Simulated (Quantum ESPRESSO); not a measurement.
# Density vectors, real-space grid and wave-function memory for zinc-blende MnS in a plane-wave calculation

Before a plane-wave calculation is sent to a machine, it helps to know how large its arrays will be. For zinc-blende MnS in a four-atom cell, twice the primitive one, three sizes are wanted: the number of reciprocal-lattice vectors that carry the density, the real-space grid, and the memory for the wave functions. The first attempt below contains an error, which a check exposes and which is then corrected.

The starting structure of one or more of the runs came from the Crystallography Open Database.

| quantity | symbol | value | unit | origin |
| --- | --- | --- | --- | --- |
| volume of the cell | $V$ | 87.81 | Å³ | from the cell |
| length of cell vector 1 | $∣a_1∣$ | 3.96 | Å | from the cell |
| length of cell vector 2 | $∣a_2∣$ | 7.92 | Å | from the cell |
| length of cell vector 3 | $∣a_3∣$ | 6.859 | Å | from the cell |
| cutoff of the wave functions | $E_c$ | 544.2 | eV | setting of the run |
| cutoff of the density | $E_\rho$ | 3810 | eV | setting of the run |
| potentials | $\text{set}$ | GBRV 1.5 LDA | – | setting of the run |
| states at each k-point | $N_b$ | 30 | – | computed [1] |
| irreducible k-points | $N_k$ | 20 | – | computed [1] |
| spin channels | $N_s$ | 2 | – | setting of the run |
| hardware | $\text{host}$ | Arm Neoverse V1, 4 processes in 4 pools of k-points | – | computed [1] |

[1] Computed: Quantum ESPRESSO 7.5, DFT, LDA+U, plane waves with GBRV 1.5 LDA potentials, no spin-orbit coupling.

Constants: $\hbar^2/2m_0$ = 3.81 eV Å².

## Counting vectors in a sphere

A function with the period of the crystal is a sum of waves $e^{i\mathbf G\cdot\mathbf r}$. Periodicity along each cell vector requires

$$\mathbf G\cdot\mathbf a_i = 2\pi m_i,\qquad m_i \text{ integer}.$$

The allowed $\mathbf G$ form a lattice, and each owns a volume $(2\pi)^3/V$ of reciprocal space. A cutoff $E$ keeps those with $\hbar^2G^2/2m_0\le E$, which fill a sphere of radius $G_{\max}=\sqrt{E/(\hbar^2/2m_0)}$. The one approximation is to replace the count of lattice points by the volume of the sphere divided by the volume per point:

$$N=\frac{V}{(2\pi)^3}\int_0^{G_{\max}}4\pi g^2\,dg=\frac{V}{8\pi^3}\,\frac{4\pi G_{\max}^3}{3}=\frac{VG_{\max}^3}{6\pi^2}.$$

The density is built from the wave functions, so their cutoff of 544.2 eV is put in:

$$N_G=\frac{87.81\ \text{Å}^3\times(544.2/3.8100)^{3/2}\ \text{Å}^{-3}}{6\pi^2}=2531.$$

## The grid

The grid must hold every wave of the density, whose cutoff in the run is 3810 eV. The radius of its sphere is

$$G_\rho=\sqrt{\frac{3810\ \text{eV}}{3.8100\ \text{eV Å}^2}}=31.623\ \text{Å}^{-1}.$$

Since $|\mathbf G\cdot\mathbf a_i|\le G_\rho|a_i|$, the index along $\mathbf a_i$ cannot exceed $G_\rho|a_i|/2\pi$:

$$m_1=\frac{31.623\times3.960}{2\pi}=19.93,$$

$$m_2=\frac{31.623\times7.920}{2\pi}=39.86,$$

$$m_3=\frac{31.623\times6.859}{2\pi}=34.52.$$

The largest whole indices are 19, 39 and 34. Indices from $-m$ to $m$ need $2m+1$ points, hence 39, 79 and 69. Fast Fourier transforms work best on products of small primes, so each number is raised to the next one with no prime factor above 5. This gives $n_1=40$, $n_2=80$ and $n_3=72$.

## A check on the filling

The count and the grid describe the same density, so their ratio can be predicted. Before rounding, $n_i\approx G_\rho|a_i|/\pi$, and therefore

$$f=\frac{N_G}{n_1n_2n_3}\approx\frac{VG_\rho^3}{6\pi^2}\,\frac{\pi^3}{G_\rho^3|a_1||a_2||a_3|}=\frac{\pi}{6}\,\frac{V}{|a_1||a_2||a_3|}.$$

For an orthogonal cell this is $\pi/6$, about one half. The present cell is skewed: the product of its edge lengths is about two and a half times its volume, so the share should be near one fifth. The count of 2531 on a grid of $40\times80\times72$ points fills only about one per cent. Rounding the grid upwards cannot account for that.

## The fault and its repair

The grid was built with the density cutoff, but the count was made with the wave-function cutoff. The density reaches further, because it contains products of waves:

$$\psi^*\psi=\sum_{\mathbf G,\mathbf G'}c^*_{\mathbf G'}c_{\mathbf G}\,e^{i(\mathbf G-\mathbf G')\cdot\mathbf r}.$$

Both $\mathbf k+\mathbf G$ and $\mathbf k+\mathbf G'$ lie within the wave-function sphere, so their difference can be as long as its diameter. Twice the radius means four times the energy, $E_\rho=4E_c$. The ultrasoft potentials used here add augmentation charges that vary more sharply near the nuclei, and the run allows for them with a larger ratio:

$$\frac{E_\rho}{E_c}=\frac{3810}{544.2}=7.00.$$

With the proper radius the count becomes

$$N_G=\frac{87.81\times31.623^3}{6\pi^2}=46890,$$

and the filling is

$$f=\frac{46890}{40\times80\times72}=0.204,$$

as the geometry of the cell requires.

## Memory of the wave functions

A wave function at $\mathbf k$ uses the vectors with $\hbar^2|\mathbf k+\mathbf G|^2/2m_0\le E_c$. Shifting the centre of the sphere leaves its volume unchanged, and the number scales as $E^{3/2}$. To three figures,

$$N_{pw}=\frac{46890}{7.00^{3/2}}=2530.$$

Apart from rounding, this is the number found in the first attempt, which had counted the basis of one wave function.

Each coefficient is a complex number in double precision and takes 16 bytes. The 30 states at one k-point and spin need

$$16\times2530\times30=1.214\times10^6\ \text{bytes}.$$

For 20 k-points and two spin channels,

$$M_\psi=\frac{16\times2530\times30\times20\times2}{2^{20}}=46.3\ \text{MiB}.$$

## Against the program

| quantity | estimate | reference | unit | estimate less reference |
| --- | --- | --- | --- | --- |
| vectors of the density, against the program's count | 46890 | 46901 (a) | – | −11 (−0.0 %) |
| grid along vector 1, against the grid used | 40 | 40 (a) | – | 0 |
| grid along vector 2, against the grid used | 80 | 80 (a) | – | 0 |
| grid along vector 3, against the grid used | 72 | 72 (a) | – | 0 |
| wave functions, beside the peak memory of the run | 46.3 | 560 (a) | MiB | −514 (factor 0.083) |

(a) Full calculation, as in [1].

The reference is the program's own bookkeeping for the same cell and cutoffs, so it tests the counting and says nothing about the physics of MnS. The vector counts differ by 11, because the number of lattice points in a sphere scatters slightly about the volume estimate. All three grid dimensions match. Two of these lie close to a step: if $|a_1|$ were longer by less than half a per cent, the bound would admit index 20, and the rule would raise $n_1$ from 40 to 45.

The memory figures measure different things. The wave functions would take about a twelfth of the peak, which also holds grids, augmentation tables, the mixing history and work arrays. One complex array on the density grid is already about three times as large as all the states at one k-point and spin. The wave functions may also be kept on disk, so 46.3 MiB is the size of the full set, not necessarily a part of the peak. It cannot serve as the memory request for the job.

The choice of cutoff to raise matters for the cost. A higher $E_\rho$ adds work on the grid only, while a higher $E_c$ enlarges every matrix operation on the wave functions.

## A neighbouring count

The same law gives the number of plane waves at each separate k-point. The volume estimate is the same for all of them, but the true count changes as the centre of the sphere moves relative to the lattice. Comparing the counts one by one would test the replacement of lattice points by volume more severely than the density does, because the smaller sphere has a larger share of its points near the surface.

Run time: 34 s on 4 MPI ranks of Arm Neoverse V1, shared host (Quantum ESPRESSO's pw.x, SCF, LDA+U, spin-polarised, MnS, 4 atoms, k-mesh 6×3×6, cutoff 544.2 eV).
